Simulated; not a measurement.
```cif
data_tico3
_symmetry_space_group_name_H-M 'Pm-3m'
_symmetry_Int_Tables_number 221
_cell_length_a 3.5710
_cell_length_b 3.5710
_cell_length_c 3.5710
_cell_angle_alpha 90.000
_cell_angle_beta 90.000
_cell_angle_gamma 90.000
_cell_volume 45.54
loop_
_atom_site_label
_atom_site_type_symbol
_atom_site_symmetry_multiplicity
_atom_site_Wyckoff_symbol
_atom_site_fract_x
_atom_site_fract_y
_atom_site_fract_z
_atom_site_occupancy
Co1 Co 3 c 0.50000 0.50000 0.00000 1
Ti1 Ti 1 a 0.00000 0.00000 0.00000 1
_calc_subject 'Effective band structure of TiCo3'
_calc_method 'DFT, r2SCAN, plane-wave PAW, default files, scalar-relativistic'
_calc_program 'unnamed code'
_calc_settings_of_one_run 'cutoff 500 eV, 10×10×10 k-mesh, Fermi-Dirac occupations, smearing width 0.05 eV, collinear spin, photon energies (21.2, 150, 400, 1486.7, 5414.7) eV, gaussian fwhm 0.35 eV, lorentzian fwhm at zero 0.2 eV, lorentzian slope 0.03 eV per eV, sample temperature 300 K, light linear, analyser angle 10 deg from the beam (unpolarised) or the polarisation (linear), emission gaussian fwhm 0.8 eV, DOS k mesh 14×14×14, DOS method tetrahedron, spectral half width 0.1 eV, supercell matrix ([-1, 1, 1], [1, -1, 1], [1, 1, -1]), primitive lattice ([0.0, 1.7855, 1.7855], [1.7855, 0.0, 1.7855], [1.7855, 1.7855, 0.0]) Å, paw, starting moments 2 2 2 1 μB'
_calc_cost '2 runs, 13 s in all on 4 threads of AMD EPYC 9R45, shared host (the runs of this entry)'
_calc_notes 'The run is spin-polarised, with a total moment of 2.77 μB a cell (absolute 5.15). The program’s warnings: seeded moment not kept and stability check not made. r²SCAN tends to overstate moments in itinerant metals.'
_calc_least_gap_of_the_main_run_on_its_meshes_and_path 'under 0.05 eV or none'
_calc_weight_of_the_stored_levels_near_the_edges_6_ev_each_way_at_most_held_by_levels_of_under_half_a_state '40 %, in 20.5 levels a point'
_calc_strongest_listed_peak_within_13_ev_of_the_zero_at_1486p7_ev '2.2 eV binding, mostly Co 3d'
_calc_strongest_listed_peak_within_13_ev_of_the_zero_at_21p2_ev '2.2 eV binding, mostly Co 3d'
_calc_co_3d_centre_of_the_filled_part '-2.49 eV (7.9 states an atom)'
```

[Logs are printed without paths, hosts, clocks, repeated set-up lines and the standing remarks that a program may print on its own settings, such as how far it seeks lower states.]

[Hosts, paths, dates, database ids (printed as entryN), source tags and the programs' standing remarks are cut or masked in the printed files.]

[Maps of the electrostatic potential energy from the program leave out the sawtooth potential of an applied field or a dipole correction, so their vacuum need not be flat; work functions include it.]
